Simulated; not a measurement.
Entries from a set of simulations; values are calculated unless marked as measured. Some values are withheld and marked by numbers in brackets.

Electron–phonon scattering in SnAs (Fm-3m). Symmetry: Fm-3m, No. 225, cubic system. The conventional cell has a = 5.715 Å, b = 5.715 Å, c = 5.715 Å, α = 90.00°, β = 90.00°, γ = 90.00°. Sn has 6 As at 2.86 Å nearest. As has 6 Sn at 2.86 Å nearest. Farther neighbours are not listed. The calculation used DFT PBEsol, scalar-relativistic, plane waves, PAW, with cutoff 420 eV, 12×12×12 k-mesh, Methfessel-Paxton occupations, smearing width 0.2 eV, 16×16×16 scattering mesh, 4×4×4 q-mesh in one of its runs. The run is PBEsol, q 4×4×4, k 12×12×12, scattering 16×16×16. The coupling constant λ is 0.477, the log mean phonon energy ħω_log is 13.8 meV and the states at the Fermi level are 0.324 states/eV/spin/cell. The resistivity at 300 K is [1], the Drude plasma energy is 8.63 eV and the resistivity times mean free path is 9.61 × 10⁻¹⁶ Ω m². The Hall coefficient at 300 K is -18 × 10⁻¹¹ m³/C, the change between its two finest scattering meshes is λ 7 %, resistivity at 300 K 20 % and the time of that run is 6 min. It took 7 runs, 8.5 min in all on 4 threads of Intel Xeon Platinum 8559C (Emerald Rapids), shared host (the runs of this entry). The resistivity is not converged: the component that moves most changes by 20 % between the two finest meshes at 300 K. In the run quoted no mode is imaginary at the wavevectors of the 4×4×4 mesh; wavevectors off that mesh are interpolated. Only scattering by harmonic phonons counts; impurities, grain boundaries and thermal expansion are left out.

```xyz
2
Lattice="0.0000 2.8575 2.8575 2.8575 0.0000 2.8575 2.8575 2.8575 0.0000" Properties=species:S:1:pos:R:3 pbc="T T T"
Sn    0.0000    0.0000    0.0000
As    2.8575    2.8575    2.8575
```

Fill in the bracketed values.

[1] resistivity at 300 K (SnAs (Fm-3m)): 8.15 μΩ cm. On the last rung that gave a resistivity at the base settings (q 4×4×4, k 12×12×12, scattering 16×16×16), SnAs (Fm-3m) has λ = 0.48 and a phonon-limited resistivity of 8.15 μΩ cm at 300 K.

[Logs are printed without paths, hosts, clocks, repeated set-up lines and the standing remarks that a program may print on its own settings, such as how far it seeks lower states.]

[Hosts, paths, dates, database ids (printed as entryN), source tags and the programs' standing remarks are cut or masked in the printed files.]
